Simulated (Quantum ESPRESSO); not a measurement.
# KF (Fm-3m): a volume series of phonon spectra, part 2 of 8

Wanted: mode Grüneisen parameters of KF and a free-energy fit over volumes.

Measurements to reproduce:
- volume expansion coefficient 104.4 1e-6/K and heat capacity C_P per formula unit 49 J/mol/K near room temperature (given in “High-Throughput Prediction of Finite-Temperature Properties using the Quasi-Harmonic Approximation”, 2016, arXiv:1603.06924)
- volume expansion coefficient 95.1 1e-6/K near room temperature (given in “Descriptors for thermal expansion in solids”, 2017, arXiv:1701.03966)

Quantum ESPRESSO 7.5; DFT LDA, scalar-relativistic, plane waves, GBRV ultrasoft pseudopotentials.

So far. Step 2 (A first coarse run): The start is under -3.8 GPa at this level and looks like an insulator or semiconductor on this mesh.

**3. Finding the static equilibrium**

Phonons are second derivatives about a minimum, so cell and atoms are relaxed first, inside the symmetry of the start.

File relax.in:

```
 &control
    calculation='vc-relax',
    prefix='x',
    outdir='./tmp',
    pseudo_dir='./pseudo',
    tprnfor=.true.,
    tstress=.true.,
    forc_conv_thr=2.0d-05,
    etot_conv_thr=1.0d-07,
    nstep=40,
 /
 &system
    ibrav=0,
    nat=2,
    ntyp=2,
    ecutwfc=45.0,
    ecutrho=270.0,
    occupations='fixed',
    nbnd=10,
 /
 &electrons
    conv_thr=1.0d-11,
    mixing_beta=0.7,
    electron_maxstep=100,
 /
 &ions
 /
 &cell
    press_conv_thr=0.1,
 /
ATOMIC_SPECIES
 K      39.0983  K.upf
 F      18.9984  F.upf
CELL_PARAMETERS angstrom
     0.000000000    2.671850000    2.671850000
     2.671850000    0.000000000    2.671850000
     2.671850000    2.671850000    0.000000000
ATOMIC_POSITIONS crystal
 K      0.000000000   0.000000000   0.000000000
 F      0.500000000   0.500000000   0.500000000
K_POINTS automatic
 8 8 8 0 0 0
```

Launch:

```
$ OMP_NUM_THREADS=1 mpirun -n 4 pw.x -nk 4 -in relax.in > relax.out
```

What it wrote:

```text
[banner, memory and clock lines left out]
Program PWSCF v.7.5

     Message from routine setup:
     using ibrav=0 with symmetry is DISCOURAGED, use correct ibrav instead

     G-vector sticks info

     bravais-lattice index     =            0
     lattice parameter (alat)  =       7.1405  a.u.
     unit-cell volume          =     257.4322 (a.u.)^3
     number of atoms/cell      =            2
     number of atomic types    =            2
     number of electrons       =        16.00
     number of Kohn-Sham states=           10
     kinetic-energy cutoff     =      45.0000  Ry
     charge density cutoff     =     270.0000  Ry
     scf convergence threshold =      1.0E-11
     mixing beta               =       0.7000
     number of iterations used =            8  plain     mixing
     energy convergence thresh.=      1.0E-07
     force convergence thresh. =      2.0E-05
     press convergence thresh. =      1.0E-01
     Exchange-correlation=  SLA  PZ   NOGX NOGC
                           (   1   1   0   0   0   0   0)
     nstep                     =           40

     celldm(1)=   7.140456  celldm(2)=   0.000000  celldm(3)=   0.000000
     celldm(4)=   0.000000  celldm(5)=   0.000000  celldm(6)=   0.000000

     crystal axes: (cart. coord. in units of alat)
               a(1) = (   0.000000   0.707107   0.707107 )
               a(2) = (   0.707107   0.000000   0.707107 )
               a(3) = (   0.707107   0.707107   0.000000 )

     reciprocal axes: (cart. coord. in units 2 pi/alat)
               b(1) = ( -0.707107  0.707107  0.707107 )
               b(2) = (  0.707107 -0.707107  0.707107 )
               b(3) = (  0.707107  0.707107 -0.707107 )

     PseudoPot. # 1 for K  read from file:
     ./pseudo/K.upf
     Pseudo is Ultrasoft + core correction, Zval =  9.0
     Using radial grid of  841 points,  6 beta functions with:
                l(1) =   0
                l(2) =   0
                l(3) =   1
                l(4) =   1
                l(5) =   2
                l(6) =   2
     Q(r) pseudized with  6 coefficients,  rinner =    1.500   1.500   1.500
                                                       1.500   1.500

     PseudoPot. # 2 for F  read from file:
     ./pseudo/F.upf
     Pseudo is Ultrasoft, Zval =  7.0
     Using radial grid of  799 points,  4 beta functions with:
                l(1) =   0
                l(2) =   0
                l(3) =   1
                l(4) =   1
     Q(r) pseudized with  8 coefficients,  rinner =    0.950   0.950   0.950

     atomic species   valence    mass     pseudopotential
     K                 9.00    39.09830     K ( 1.00)
     F                 7.00    18.99840     F ( 1.00)

     48 Sym. Ops., with inversion, found

   Cartesian axes

     site n.     atom                  positions (alat units)
         1        K      tau(   1) = (   0.0000000   0.0000000   0.0000000  )
         2        F      tau(   2) = (   0.7071068   0.7071068   0.7071068  )

     number of k points=    29
                       cart. coord. in units 2pi/alat
        k(    1) = (   0.0000000   0.0000000   0.0000000), wk =   0.0039062
        k(    2) = (   0.0883883   0.0883883  -0.0883883), wk =   0.0312500
        k(    3) = (   0.1767767   0.1767767  -0.1767767), wk =   0.0312500
        k(    4) = (   0.2651650   0.2651650  -0.2651650), wk =   0.0312500
        k(    5) = (  -0.3535534  -0.3535534   0.3535534), wk =   0.0156250
        k(    6) = (   0.1767767   0.0000000   0.0000000), wk =   0.0234375
        k(    7) = (   0.2651650   0.0883883  -0.0883883), wk =   0.0937500
        k(    8) = (   0.3535534   0.1767767  -0.1767767), wk =   0.0937500
        k(    9) = (  -0.2651650  -0.4419417   0.4419417), wk =   0.0937500
        k(   10) = (  -0.1767767  -0.3535534   0.3535534), wk =   0.0937500
        k(   11) = (  -0.0883883  -0.2651650   0.2651650), wk =   0.0937500
        k(   12) = (   0.0000000  -0.1767767   0.1767767), wk =   0.0468750
        k(   13) = (   0.3535534   0.0000000   0.0000000), wk =   0.0234375
        k(   14) = (   0.4419417   0.0883883  -0.0883883), wk =   0.0937500
        k(   15) = (  -0.1767767  -0.5303301   0.5303301), wk =   0.0937500
        k(   16) = (  -0.0883883  -0.4419417   0.4419417), wk =   0.0937500
[...]
Dense  grid:    19339 G-vectors     FFT dimensions: (  40,  40,  40)

     Smooth grid:    10489 G-vectors     FFT dimensions: (  32,  32,  32)

     Initial potential from superposition of free atoms

     starting charge      15.4972, renormalised to      16.0000
     Starting wfcs are   12 randomized atomic wfcs

     per-process dynamical memory:    25.5 Mb

     Self-consistent Calculation

     iteration #  1     ecut=    45.00 Ry     beta= 0.70
     Davidson diagonalization with overlap
     ethr =  1.00E-02,  avg # of iterations =  6.6

     Threshold (ethr) on eigenvalues was too large:
     Diagonalizing with lowered threshold

     Davidson diagonalization with overlap
     ethr =  9.62E-04,  avg # of iterations =  2.5

     total energy              =    -105.71714865 Ry
     estimated scf accuracy    <       0.12403893 Ry

     iteration #  2     ecut=    45.00 Ry     beta= 0.70
     Davidson diagonalization with overlap
     ethr =  7.75E-04,  avg # of iterations =  3.6

     total energy              =    -105.74289151 Ry
     estimated scf accuracy    <       0.09366030 Ry

     iteration #  3     ecut=    45.00 Ry     beta= 0.70
     Davidson diagonalization with overlap
     ethr =  5.85E-04,  avg # of iterations =  2.4

     total energy              =    -105.76546896 Ry
     estimated scf accuracy    <       0.00309953 Ry

     iteration #  4     ecut=    45.00 Ry     beta= 0.70
     Davidson diagonalization with overlap
     ethr =  1.94E-05,  avg # of iterations =  7.4

     total energy              =    -105.76682210 Ry
     estimated scf accuracy    <       0.00023217 Ry

     iteration #  5     ecut=    45.00 Ry     beta= 0.70
     Davidson diagonalization with overlap
     ethr =  1.45E-06,  avg # of iterations =  5.3

     total energy              =    -105.76694778 Ry
     estimated scf accuracy    <       0.00004030 Ry

     iteration #  6     ecut=    45.00 Ry     beta= 0.70
     Davidson diagonalization with overlap
     ethr =  2.52E-07,  avg # of iterations =  2.2

     total energy              =    -105.76695329 Ry
     estimated scf accuracy    <       0.00000265 Ry

     iteration #  7     ecut=    45.00 Ry     beta= 0.70
     Davidson diagonalization with overlap
     ethr =  1.66E-08,  avg # of iterations =  4.2

     total energy              =    -105.76695531 Ry
[...]
atomic species   valence    mass     pseudopotential
     K                 9.00    39.09830     K ( 1.00)
     F                 7.00    18.99840     F ( 1.00)

     48 Sym. Ops., with inversion, found

   Cartesian axes

     site n.     atom                  positions (alat units)
         1        K      tau(   1) = (  -0.0000000  -0.0000000  -0.0000000  )
         2        F      tau(   2) = (   0.6827037   0.6827037   0.6827037  )

     number of k points=    29
                       cart. coord. in units 2pi/alat
[...]
k(   22) = (   0.3661911   0.1830955  -0.0000000), wk =   0.0937500
        k(   23) = (  -0.2746433  -0.4577389   0.6408344), wk =   0.1875000
        k(   24) = (  -0.1830955  -0.3661911   0.5492866), wk =   0.0937500
        k(   25) = (  -0.1830955  -0.5492866   0.7323822), wk =   0.0937500
        k(   26) = (  -0.0915478  -0.4577389   0.6408344), wk =   0.1875000
        k(   27) = (   0.0000000  -0.3661911   0.5492866), wk =   0.0937500
        k(   28) = (  -0.7323822   0.1830955   0.0000000), wk =   0.0468750
        k(   29) = (  -0.7323822   0.3661911   0.0000000), wk =   0.0234375

     Dense  grid:    17261 G-vectors     FFT dimensions: (  40,  40,  40)

     Smooth grid:     9409 G-vectors     FFT dimensions: (  30,  30,  30)

     Initial potential from superposition of free atoms

     starting charge      15.4972, renormalised to      16.0000
     Starting wfcs are   12 randomized atomic wfcs

     per-process dynamical memory:    40.3 Mb

     Self-consistent Calculation

[...]
c_bands:  1 eigenvalues not converged
     c_bands:  1 eigenvalues not converged
     c_bands:  1 eigenvalues not converged
     c_bands:  1 eigenvalues not converged
     c_bands:  1 eigenvalues not converged
     c_bands:  1 eigenvalues not converged
[...]
total energy              =    -105.77028296 Ry
[...]
iteration # 22     ecut=    45.00 Ry     beta= 0.70
     Davidson diagonalization with overlap
     ethr =  1.00E-13,  avg # of iterations =  1.0

     total energy              =    -105.77028296 Ry
     estimated scf accuracy    <          8.6E-11 Ry

     iteration # 23     ecut=    45.00 Ry     beta= 0.70
     Davidson diagonalization with overlap
     ethr =  1.00E-13,  avg # of iterations =  3.5

     total energy              =    -105.77028296 Ry
     estimated scf accuracy    <          4.3E-12 Ry

     iteration # 24     ecut=    45.00 Ry     beta= 0.70
     Davidson diagonalization with overlap
     ethr =  1.00E-13,  avg # of iterations =  1.0

     total energy              =    -105.77028296 Ry
     estimated scf accuracy    <          2.0E-12 Ry

     iteration # 25     ecut=    45.00 Ry     beta= 0.70
     Davidson diagonalization with overlap
     ethr =  1.00E-13,  avg # of iterations =  2.0

     total energy              =    -105.77028296 Ry
     estimated scf accuracy    <          1.2E-12 Ry

     iteration # 26     ecut=    45.00 Ry     beta= 0.70
     Davidson diagonalization with overlap
     ethr =  1.00E-13,  avg # of iterations =  1.0

     total energy              =    -105.77028296 Ry
     estimated scf accuracy    <          1.8E-13 Ry

     iteration # 27     ecut=    45.00 Ry     beta= 0.70
     Davidson diagonalization with overlap
     ethr =  1.00E-13,  avg # of iterations =  1.0

     total energy              =    -105.77028296 Ry
     estimated scf accuracy    <          5.2E-13 Ry

     iteration # 28     ecut=    45.00 Ry     beta= 0.70
     Davidson diagonalization with overlap
     ethr =  1.00E-13,  avg # of iterations =  1.0

     total energy              =    -105.77028296 Ry
     estimated scf accuracy    <          6.0E-13 Ry

     iteration # 29     ecut=    45.00 Ry     beta= 0.70
     Davidson diagonalization with overlap
     ethr =  1.00E-13,  avg # of iterations =  1.0

     End of self-consistent calculation

          k = 0.0000 0.0000 0.0000 (  1243 PWs)   bands (ev):

[...]
k = 0.0915 0.0915-0.0915 (  1209 PWs)   bands (ev):

[...]
k = 0.1831 0.1831-0.1831 (  1185 PWs)   bands (ev):

[...]
k = 0.2746 0.2746-0.2746 (  1170 PWs)   bands (ev):

[...]
k = 0.1831-0.0000-0.0000 (  1195 PWs)   bands (ev):

[...]
k = 0.2746 0.0915-0.0915 (  1185 PWs)   bands (ev):

[...]
k = 0.3662 0.1831-0.1831 (  1174 PWs)   bands (ev):

[...]
k =-0.0915-0.2746 0.2746 (  1186 PWs)   bands (ev):

[...]
k = 0.0000-0.1831 0.1831 (  1187 PWs)   bands (ev):

[...]
k = 0.3662-0.0000-0.0000 (  1198 PWs)   bands (ev):

[...]
k = 0.4577 0.0915-0.0915 (  1185 PWs)   bands (ev):

[...]
k =-0.1831-0.5493 0.5493 (  1178 PWs)   bands (ev):

[...]
k =-0.0915-0.4577 0.4577 (  1175 PWs)   bands (ev):

[...]
k = 0.0000-0.3662 0.3662 (  1171 PWs)   bands (ev):

[...]
k = 0.5493-0.0000 0.0000 (  1190 PWs)   bands (ev):

[...]
k =-0.0915-0.6408 0.6408 (  1178 PWs)   bands (ev):

[...]
k = 0.0000-0.5493 0.5493 (  1172 PWs)   bands (ev):

[...]
k =-0.7324 0.0000 0.0000 (  1162 PWs)   bands (ev):

[...]
k = 0.3662 0.1831-0.0000 (  1188 PWs)   bands (ev):

   -23.4422 -16.5444  -7.1349  -7.1182  -6.9644   1.1934   1.5660   1.7778
    10.5677  11.2516

          k =-0.2746-0.4577 0.6408 (  1179 PWs)   bands (ev):

   -23.3959 -16.5733  -7.2855  -7.1937  -6.9809   1.1722   1.4588   1.6834
    11.2242  11.6826

          k =-0.1831-0.3662 0.5493 (  1176 PWs)   bands (ev):

   -23.3764 -16.5854  -7.3502  -7.2211  -6.9887   1.1608   1.5052   1.5546
    11.3755  12.1296

          k =-0.1831-0.5493 0.7324 (  1183 PWs)   bands (ev):

   -23.3827 -16.5410  -7.4664  -7.2415  -7.0714   1.4337   1.5990   1.7783
    10.5817  11.9168

          k =-0.0915-0.4577 0.6408 (  1176 PWs)   bands (ev):

   -23.3633 -16.5523  -7.5172  -7.3292  -7.0315   1.3611   1.6525   1.6937
    11.0316  12.2856

          k = 0.0000-0.3662 0.5493 (  1184 PWs)   bands (ev):

   -23.3688 -16.5657  -7.4200  -7.3326  -6.9960   1.2475   1.5379   1.7250
    11.6089  11.7395

          k =-0.7324 0.1831 0.0000 (  1176 PWs)   bands (ev):

   -23.3596 -16.5258  -7.6637  -7.2924  -7.1079   1.5735   1.7126   1.7860
    10.3351  13.0213

          k =-0.7324 0.3662 0.0000 (  1176 PWs)   bands (ev):

   -23.3565 -16.5474  -7.4810  -7.4810  -7.0003   1.3279   1.7294   1.7294
    11.6463  11.6463

     highest occupied, lowest unoccupied level (ev):     1.8456    8.2064

!    total energy              =    -105.77028296 Ry
     estimated scf accuracy    <          9.3E-14 Ry

     The total energy is the sum of the following terms:
     one-electron contribution =     -39.77934748 Ry
     hartree contribution      =      27.41609559 Ry
     xc contribution           =     -18.18998492 Ry
     ewald contribution        =     -75.21704615 Ry

     convergence has been achieved in  29 iterations

     Forces acting on atoms (cartesian axes, Ry/au):

     atom    1 type  1   force =     0.00000000    0.00000000    0.00000000
     atom    2 type  2   force =     0.00000000    0.00000000    0.00000000

     Total force =     0.000000     Total SCF correction =     0.000000

     Computing stress (Cartesian axis) and pressure

          total   stress  (Ry/bohr**3)                   (kbar)     P=       -2.46
  -0.00001670  -0.00000000  -0.00000000           -2.46       -0.00       -0.00
  -0.00000000  -0.00001670  -0.00000000           -0.00       -2.46       -0.00
  -0.00000000  -0.00000000  -0.00001670           -0.00       -0.00       -2.46

     XML data file, charge density, pseudopotentials, collected wavefunctions
```

The job ended after 13 s (4 MPI ranks of Intel Xeon 6975P-C (Granite Rapids), shared host; 52 s of CPU time).

Relaxation path:

```tsv
step	energy less that of the first step (eV)	largest force (eV/Å)	volume (Å³)
1	0.0000	0.0000	38.15
2	-0.0160	0.0000	37.41
3	-0.0346	0.0000	36.33
4	-0.0486	0.0000	34.75
5	-0.0493	0.0000	34.29
6	-0.0493	0.0000	34.33
7	-0.0493	0.0000	34.33
8	-0.0453	0.0000	34.33
```

```tsv
conventional cell, symmetrised	before	after	change
a (Å)	5.344	5.159	-3.5 %
b (Å)	5.344	5.159	-3.5 %
c (Å)	5.344	5.159	-3.5 %
volume (Å³/atom)	19.07	17.17	-10.0 %
```

The relaxed structure:

```
CELL_PARAMETERS angstrom
0.00000 2.57964 2.57964
2.57964 0.00000 2.57964
2.57964 2.57964 0.00000
ATOMIC_POSITIONS crystal
K 0.00000 0.00000 0.00000
F 0.50000 0.50000 0.50000
```

Numbers from this step:

```
volume per atom   : 17.17 Å³
pressure          : -0.246 GPa
gap on the k-mesh : 6.361 eV
```

After the last step pw.x solved the final cell once more on a basis chosen for it, which moves the energy without moving the atoms.

(Continued in part 3 of 8.)

[Logs are printed without paths, hosts, clocks, repeated set-up lines and the standing remarks that a program may print on its own settings, such as how far it seeks lower states.]

[Hosts, paths, dates, database ids (printed as entryN), source tags and the programs' standing remarks are cut or masked in the printed files.]

[A step with changed settings may run another functional than the one named; its input shows which.]

[Of the runs on displaced cells, only some may be shown.]
